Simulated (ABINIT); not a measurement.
# CdS (Hawleyite): G0W0 with and without spin-orbit coupling

Aim: spinor G0W0 for CdS (Hawleyite) beside the scalar-relativistic result.

Method: PBE and many-body steps on it, plane waves, in ABINIT 10.8.3.

**The experiments to reproduce.**

- Gap 2.42 eV: optical gap from inflexion point of photoacoustic spectrum, as-grown film; photoacoustic spectroscopy; film (as-grown chemical bath deposited film, about 0.25 um thick, deposited at 80 C) (“Study of the band--gap shift in CdS films: Influence of thermal annealing in different atmospheres”, 1995, arxiv:cond-mat/9501125).

**1. The structure**

It takes space group F-43m (No. 216, cubic). The conventional cell has a = 5.833 Å, b = 5.833 Å, c = 5.833 Å, α = 90.00°, β = 90.00°, γ = 90.00°. Nearest to Cd lie 4 S at 2.53 Å. Nearest to S lie 4 Cd at 2.53 Å. Farther neighbours and most contacts between anions are not listed.

The cell and positions come from the Crystallography Open Database and are kept as given unless a step says otherwise.

**2. Empty states on the mesh, 4×4×4 mesh, 119 bands**

This step: ABINIT 10.8.3; DFT, PBE, plane waves, norm-conserving pseudopotentials.

The sums over transitions need many empty states on a uniform mesh; this step solves for them.

File run.abi:

```
acell 3*1.0 Angstrom
rprim 
  -0.000000000000 2.916500000000 2.916500000000
  2.916500000000 -0.000000000000 2.916500000000
  2.916500000000 2.916500000000 -0.000000000000
ntypat 2
znucl 48 16
natom 2
typat 1 2
xred 
  0.000000000000 0.000000000000 0.000000000000
  0.250000000000 0.250000000000 0.250000000000
pp_dirpath "pseudos"
pseudos "Cd.upf, S.upf"
ecut 47
ngkpt 4 4 4
nshiftk 1
shiftk 0 0 0
kptopt 1
chksymbreak 0
iscf -2
irdden 1
istwfk *1
nband 119
nbdbuf 10
tolwfr 1e-09
nstep 60
prtvol 0
indata_prefix "in"
outdata_prefix "out"
tmpdata_prefix "tmp"
```

Run with:

```
> OMP_NUM_THREADS=1 mpirun -n 8 abinit run.abi > log
```

Numbers of over 12 decimals in the logs are rounded to 6 here.

Output:

```text
.Version 10.8.3 of ABINIT. v10.8.2 released Aug 2026.

 Symmetries : space group F-4 3 m (#216); Bravais cF (face-center cubic)
[... echo of the input left out ...]
== DATASET  1 ==================================================================
-   mpi_nproc: 8, omp_nthreads: 1 (-1 if OMP is not activated)

--- !DatasetInfo
iteration_state: {dtset: 1, }
dimensions: {natom: 2, nkpt: 8, mband: 119, nsppol: 1, nspinor: 1, nspden: 1, mpw: 5180, }
cutoff_energies: {ecut:  47.0, pawecutdg:  -1.0, }
[...]
3.07155    3.08592    3.08592    3.08592    3.08905    3.08905    3.08905    3.14777
   3.14777    3.14777    3.16517    3.16517    3.17503    3.21127    3.23749    3.23749
   3.23749    3.24040    3.24040    3.25147    3.25147    3.25147    3.31331
 prteigrs : prtvol=0 or 1, do not print more k-points.

== END DATASET(S) ==============================================================
================================================================================

 -outvars: echo values of variables after computation  --------
            nband         119
             nkpt           8
          spgroup         216
 [... the other variables as echoed above ...]

 Calculation completed.
```

Run time: 25 s. Hardware: 8 MPI ranks of AMD EPYC 7R43, shared host; peak memory 0.73 GiB; 3.3 min of CPU time.

This step gave:

```yaml
gap: 1.145 eV
k_of_the_valence_top: 0, 0, 0
k_of_the_conduction_bottom: 0, 0, 0
least_direct_gap: 1.145 eV
k_points_computed: 8
lowest_point_of_the_top_converged_band_above_the_valence_top: 82.0309 eV
```

On this mesh the gap is 1.145 eV.

The density comes from a self-consistent run that is not shown.

**3. Screening, 4×4×4 mesh, 109 bands, screening to 149.7 eV**

The RPA dielectric matrix is built and inverted for each q.

This step: RPA screening on PBE, plane waves, norm-conserving pseudopotentials.

Changes to run.abi since step 2:

```diff
@@ -20,10 +20,11 @@
 chksymbreak 0
-iscf -2
-irdden 1
 istwfk *1
-nband 119
-nbdbuf 10
-tolwfr 1e-09
-nstep 60
-prtvol 0
+occopt 1
+irdwfk 1
+optdriver 3
+nband 109
+ecuteps 5.5
+inclvkb 0
+awtr 1
+symchi 1
 indata_prefix "in"
```

Output:

```text
.Version 10.8.3 of ABINIT. v10.8.2 released Aug 2026.

 Symmetries : space group F-4 3 m (#216); Bravais cF (face-center cubic)
[... echo of the input left out ...]
== DATASET  1 ==================================================================
-   mpi_nproc: 8, omp_nthreads: 1 (-1 if OMP is not activated)

--- !DatasetInfo
iteration_state: {dtset: 1, }
dimensions: {natom: 2, nkpt: 8, mband: 109, nsppol: 1, nspinor: 1, nspden: 1, mpw: 5180, }
cutoff_energies: {ecut:  47.0, pawecutdg:  -1.0, }
electrons: {nelect:   2.60000000E+01, charge:   0.00000000E+00, occopt:   1.00000000E+00, tsmear:   1.00000000E-02, }

 SCREENING: Calculation of the susceptibility and dielectric matrices

 Based on a program developped by R.W. Godby, V. Olevano, G. Onida, and L. Reining.
 Incorporated in ABINIT by V. Olevano, G.-M. Rignanese, and M. Torrent.
.Using double precision arithmetic ; gwpc =  8

[... cell and pseudopotentials left out ...]
--------------------------------------------------------------------------------

 ==== K-mesh for the wavefunctions ====
 Number of points in the irreducible wedge :     8
[... list of points left out ...]
 Together with 24 symmetry operations and time-reversal symmetry
 yields    64 points in the full Brillouin Zone.

 ==== Q-mesh for the screening function ====
 Number of points in the irreducible wedge :     8
[... list of points left out ...]
 Together with 24 symmetry operations and time-reversal symmetry
 yields    64 points in the full Brillouin Zone.

 setmesh: FFT mesh size selected  =    36x   36x   36
          total number of points  =        46656

 vcoul_init : cutoff-mode = AUXILIARY_FUNCTION
 q-points for optical limit:   1
     1)      0.000010    0.000020    0.000030

- screening: taking advantage of time-reversal symmetry
- Maximum band index for partially occupied states nbvw = 13
- Remaining bands to be divided among processors   nbcw = 96
- Number of bands treated by each node ~12

 Number of electrons calculated from density =   26.0000; Expected =   26.0000
 average of density, n =  0.077653
 r_s =    1.4541
 omega_plasma =   26.8804 [eV]

 calculating chi0 at frequencies [eV] :
  1    0.000000E+00    0.000000E+00
  2    0.000000E+00    2.688042E+01

--------------------------------------------------------------------------------
  q-point number  1        q = ( 0.000000, 0.000000, 0.000000) [r.l.u.]
--------------------------------------------------------------------------------
[... chi0 elements left out ...]
 For q-point:  0.000010 0.000020 0.000030
  dielectric constant =  11.8809
  dielectric constant without local fields =  12.7148

  Average fulfillment of the sum rule on Im[epsilon] for q-point    1 :     64.56  [%]
[... wings left out ...]
  q-point number  2        q = ( 0.250000, 0.000000, 0.000000) [r.l.u.]
--------------------------------------------------------------------------------
[... chi0 elements left out ...]
  Average fulfillment of the sum rule on Im[epsilon] for q-point    2 :     76.70  [%]

 [... 6 further q-points ...]
```

Run time: 21 s. Hardware: 8 MPI ranks; peak memory 2 GiB.

This step gave:

```
ε∞ with local fields, on this mesh, along the program's q direction : 11.88
the same without local fields                                       : 12.71
plasma frequency                                                    : 26.88 eV
plane waves in the screening matrix                                 : 181
```

Local fields lower ε∞ by 7 %. On a Γ-centred mesh this coarse the value itself is usually too large, while a short band sum pulls it down.

**4. Scalar-relativistic**

The self-energy is evaluated for the states that the input lists, and the levels follow from it, in one-shot runs by the linearised quasiparticle equation.

This step: G0W0 on PBE, plane waves, norm-conserving pseudopotentials.

Changes to run.abi since step 3:

```diff
@@ -23,8 +23,15 @@
 irdwfk 1
-optdriver 3
+optdriver 4
 nband 109
+gwcalctyp 0
+ecutsigx 47
+symsigma 1
+nkptgw 1
+kptgw 
+  0.0000000000 0.0000000000 0.0000000000
+bdgw 
+  11 17
 ecuteps 5.5
-inclvkb 0
-awtr 1
-symchi 1
+irdscr 1
+ppmodel 1
 indata_prefix "in"
```

Output:

```text
.Version 10.8.3 of ABINIT. v10.8.2 released Aug 2026.

 Symmetries : space group F-4 3 m (#216); Bravais cF (face-center cubic)
[... echo of the input left out ...]
== DATASET  1 ==================================================================
-   mpi_nproc: 8, omp_nthreads: 1 (-1 if OMP is not activated)

--- !DatasetInfo
iteration_state: {dtset: 1, }
dimensions: {natom: 2, nkpt: 8, mband: 109, nsppol: 1, nspinor: 1, nspden: 1, mpw: 5180, }
cutoff_energies: {ecut:  47.0, pawecutdg:  -1.0, }
electrons: {nelect:   2.60000000E+01, charge:   0.00000000E+00, occopt:   1.00000000E+00, tsmear:   1.00000000E-02, }

 SIGMA: Calculation of the GW corrections

 Based on a program developped by R.W. Godby, V. Olevano, G. Onida, and L. Reining.
 Incorporated in ABINIT by V. Olevano, G.-M. Rignanese, and M. Torrent.
.Using double precision arithmetic ; gwpc =  8

[... cell and pseudopotentials left out ...]
--------------------------------------------------------------------------------

 ==== K-mesh for the wavefunctions ====
 Number of points in the irreducible wedge :     8
[... list of points left out ...]
 Together with 24 symmetry operations and time-reversal symmetry
 yields    64 points in the full Brillouin Zone.

 ==== Q-mesh for screening function ====
 Number of points in the irreducible wedge :     8
[... list of points left out ...]
 Together with 24 symmetry operations and time-reversal symmetry
 yields    64 points in the full Brillouin Zone.

 vcoul_init : cutoff-mode = AUXILIARY_FUNCTION
 q-points for optical limit:   1
     1)      0.000010    0.000020    0.000030
 setmesh: FFT mesh size selected  =    50x   50x   50
          total number of points  =       125000

 Number of electrons calculated from density =   26.0000; Expected =   26.0000
 average of density, n =  0.077653
 r_s =    1.4541
 omega_plasma =   26.8804 [eV]

 === KS Band Gaps ===
  >>>> For spin  1
   Minimum direct gap =   1.1447 [eV], located at k-point      :   0.0000  0.0000  0.0000
   Fundamental gap    =   1.1447 [eV], Top of valence bands at :   0.0000  0.0000  0.0000
                                       Bottom of conduction at :   0.0000  0.0000  0.0000
 SIGMA fundamental parameters:
 PLASMON POLE MODEL  1
 number of plane-waves for SigmaX                 5065
 number of plane-waves for SigmaC and W            181
 number of plane-waves for wavefunctions          5065
 number of bands                                   109
 number of independent spin polarizations            1
 number of spinorial components                      1
 number of k-points in IBZ                           8
 number of q-points in IBZ                           8
 number of symmetry operations                      24
 number of k-points in BZ                           64
 number of q-points in BZ                           64
 number of frequencies for dSigma/dE                 9
 frequency step for dSigma/dE [eV]                0.25
 number of omega for Sigma on real axis              0
 max omega for Sigma on real axis  [eV]           0.00
 zcut for avoiding poles [eV]                     0.10

 EPSILON^-1 parameters (SCR file):
 dimension of the eps^-1 matrix on file            181
 dimension of the eps^-1 matrix used               181
 number of plane-waves for wavefunctions          5065
 number of bands                                   109
 number of q-points in IBZ                           8
 number of frequencies                               2
 number of real frequencies                          1
 number of imag frequencies                          1

 matrix elements of self-energy operator (all in [eV])

 Perturbative Calculation

--- !SelfEnergy_ee
iteration_state: {dtset: 1, }
kpoint     : [   0.000,    0.000,    0.000, ]
spin       : 1
KS_gap     :    1.145
QP_gap     :    2.061
Delta_QP_KS:    0.916
data: !SigmaeeData |
     Band     E0 <VxcDFT>   SigX SigC(E0)      Z dSigC/dE  Sig(E)    E-E0       E
       11   4.366 -15.389 -18.420   2.133   0.785  -0.274 -16.093  -0.704   3.662
       12   4.366 -15.389 -18.420   2.133   0.785  -0.274 -16.093  -0.704   3.662
       13   4.366 -15.389 -18.420   2.133   0.785  -0.274 -16.093  -0.704   3.662
       14   5.511 -10.636  -6.668  -3.708   0.816  -0.226 -10.424   0.212   5.723
       15  10.897 -10.642  -5.801  -4.291   0.813  -0.230 -10.195   0.447  11.344
       16  10.897 -10.642  -5.801  -4.291   0.813  -0.230 -10.195   0.447  11.344
       17  10.897 -10.642  -5.801  -4.291   0.813  -0.230 -10.195   0.447  11.344

== END DATASET(S) ==============================================================
================================================================================

 -outvars: echo values of variables after computation  --------
           etotal      0.0000000000E+00
            nband         109
             nkpt           8
          spgroup         216
 [... the other variables as echoed above ...]

 Calculation completed.
```

Wall time 5 s (8 MPI ranks); peak memory 1.6 GiB.

This step gave:

- G0W0 gap on the points computed: 2.061 eV
- starting gap on the mesh: 1.145 eV
- k of the valence top: 0, 0, 0
- k of the conduction bottom: 0, 0, 0
- Z at the valence top: 0.785
- Z at the conduction bottom: 0.816
- least direct G0W0 gap on the computed points: 2.061 eV

The gap on the mesh goes from 1.14 eV to 2.06 eV, a correction of +0.92 eV.

**5. Empty states on the mesh, 4×4×4 mesh, 238 bands**

This step: DFT, PBE with spin-orbit coupling, plane waves, norm-conserving pseudopotentials.

Changes to run.abi since step 4:

```diff
@@ -15,2 +15,3 @@
 ecut 47
+nspinor 2
 ngkpt 4 4 4
@@ -20,18 +21,10 @@
 chksymbreak 0
+iscf -2
+irdden 1
 istwfk *1
-occopt 1
-irdwfk 1
-optdriver 4
-nband 109
-gwcalctyp 0
-ecutsigx 47
-symsigma 1
-nkptgw 1
-kptgw 
-  0.0000000000 0.0000000000 0.0000000000
-bdgw 
-  11 17
-ecuteps 5.5
-irdscr 1
-ppmodel 1
+nband 238
+nbdbuf 20
+tolwfr 1e-09
+nstep 60
+prtvol 0
 indata_prefix "in"
```

Output:

```text
.Version 10.8.3 of ABINIT. v10.8.2 released Aug 2026.

 Symmetries : space group F-4 3 m (#216); Bravais cF (face-center cubic)
[... echo of the input left out ...]
== DATASET  1 ==================================================================
-   mpi_nproc: 8, omp_nthreads: 1 (-1 if OMP is not activated)

--- !DatasetInfo
iteration_state: {dtset: 1, }
dimensions: {natom: 2, nkpt: 8, mband: 238, nsppol: 1, nspinor: 2, nspden: 1, mpw: 5180, }
cutoff_energies: {ecut:  47.0, pawecutdg:  -1.0, }
[...]
3.17514    3.17514    3.21129    3.21129    3.23754    3.23754    3.23754    3.23754
   3.23754    3.23754    3.24045    3.24045    3.24045    3.24045    3.25122    3.25122
   3.25122    3.25123    3.25240    3.25240    3.30814    3.31087
 prteigrs : prtvol=0 or 1, do not print more k-points.

== END DATASET(S) ==============================================================
================================================================================

 -outvars: echo values of variables after computation  --------
            nband         238
             nkpt           8
          spgroup         216
 [... the other variables as echoed above ...]

 Calculation completed.
```

Wall time 4.4 min (8 MPI ranks); peak memory 0.95 GiB; 35 min of CPU time.

Numbers from this step:

```
gap                                                           : 1.129 eV
k of the valence top                                          : 0, 0, 0
k of the conduction bottom                                    : 0, 0, 0
least direct gap                                              : 1.129 eV
k points computed                                             : 8
lowest point of the top converged band, above the valence top : 82.0140 eV
```

On this mesh the gap is 1.129 eV.

The density comes from a self-consistent run that is not shown, made with spin-orbit coupling and fully relativistic files.

**6. Screening, 4×4×4 mesh, 218 bands, screening to 149.7 eV**

This step: RPA screening on PBE with spin-orbit coupling, plane waves, norm-conserving pseudopotentials.

Changes to run.abi since step 5:

```diff
@@ -21,10 +21,11 @@
 chksymbreak 0
-iscf -2
-irdden 1
 istwfk *1
-nband 238
-nbdbuf 20
-tolwfr 1e-09
-nstep 60
-prtvol 0
+occopt 1
+irdwfk 1
+optdriver 3
+nband 218
+ecuteps 5.5
+inclvkb 0
+awtr 1
+symchi 1
 indata_prefix "in"
```

Output:

```text
.Version 10.8.3 of ABINIT. v10.8.2 released Aug 2026.

 Symmetries : space group F-4 3 m (#216); Bravais cF (face-center cubic)
[... echo of the input left out ...]
== DATASET  1 ==================================================================
-   mpi_nproc: 8, omp_nthreads: 1 (-1 if OMP is not activated)

--- !DatasetInfo
iteration_state: {dtset: 1, }
dimensions: {natom: 2, nkpt: 8, mband: 218, nsppol: 1, nspinor: 2, nspden: 1, mpw: 5180, }
cutoff_energies: {ecut:  47.0, pawecutdg:  -1.0, }
electrons: {nelect:   2.60000000E+01, charge:   0.00000000E+00, occopt:   1.00000000E+00, tsmear:   1.00000000E-02, }

 SCREENING: Calculation of the susceptibility and dielectric matrices

 Based on a program developped by R.W. Godby, V. Olevano, G. Onida, and L. Reining.
 Incorporated in ABINIT by V. Olevano, G.-M. Rignanese, and M. Torrent.
.Using double precision arithmetic ; gwpc =  8

[... cell and pseudopotentials left out ...]
--------------------------------------------------------------------------------

 ==== K-mesh for the wavefunctions ====
 Number of points in the irreducible wedge :     8
[... list of points left out ...]
 Together with 24 symmetry operations and time-reversal symmetry
 yields    64 points in the full Brillouin Zone.

 ==== Q-mesh for the screening function ====
 Number of points in the irreducible wedge :     8
[... list of points left out ...]
 Together with 24 symmetry operations and time-reversal symmetry
 yields    64 points in the full Brillouin Zone.

 setmesh: FFT mesh size selected  =    36x   36x   36
          total number of points  =        46656

 vcoul_init : cutoff-mode = AUXILIARY_FUNCTION
 q-points for optical limit:   1
     1)      0.000010    0.000020    0.000030

- screening: taking advantage of time-reversal symmetry
- Maximum band index for partially occupied states nbvw = 26
- Remaining bands to be divided among processors   nbcw = 192
- Number of bands treated by each node ~24

 Number of electrons calculated from density =   26.0000; Expected =   26.0000
 average of density, n =  0.077653
 r_s =    1.4541
 omega_plasma =   26.8804 [eV]

 calculating chi0 at frequencies [eV] :
  1    0.000000E+00    0.000000E+00
  2    0.000000E+00    2.688042E+01

--------------------------------------------------------------------------------
  q-point number  1        q = ( 0.000000, 0.000000, 0.000000) [r.l.u.]
--------------------------------------------------------------------------------
[... chi0 elements left out ...]
 For q-point:  0.000010 0.000020 0.000030
  dielectric constant =  11.9021
  dielectric constant without local fields =  12.7359

  Average fulfillment of the sum rule on Im[epsilon] for q-point    1 :     64.59  [%]
[... wings left out ...]
  q-point number  2        q = ( 0.250000, 0.000000, 0.000000) [r.l.u.]
--------------------------------------------------------------------------------
[... chi0 elements left out ...]
  Average fulfillment of the sum rule on Im[epsilon] for q-point    2 :     77.08  [%]

 [... 6 further q-points ...]
```

Wall time 4.4 min (8 MPI ranks); peak memory 5.8 GiB; 35 min of CPU time.

This step gave:

- ε∞ with local fields, on this mesh, along the program's q direction: 11.90
- the same without local fields: 12.74
- plasma frequency: 26.88 eV
- plane waves in the screening matrix: 181

(Part 1 of 2 ends here.)

[Paths, hosts, dates, memory and timing lines, banners, echoed tables and standing remarks are left out of the program output.]

[Logs are printed without paths, hosts, clocks, repeated set-up lines and the standing remarks that a program may print on its own settings, such as how far it seeks lower states.]

[Runs of the session that timed out or met a known fault of the program may be left out.]

[Hosts, paths, dates, database ids (printed as entryN), source tags and the programs' standing remarks are cut or masked in the printed files.]

[G0W0 gaps are taken among the corrected bands and points alone; a level outside them can change the order at an edge.]

[Where the unnamed code stands beside ABINIT at settings called matched, ABINIT's density can come from a denser mesh and the files from another edition; pairs whose starting gaps differed by over 0.03 eV were left out, so agreement reads better than it is.]
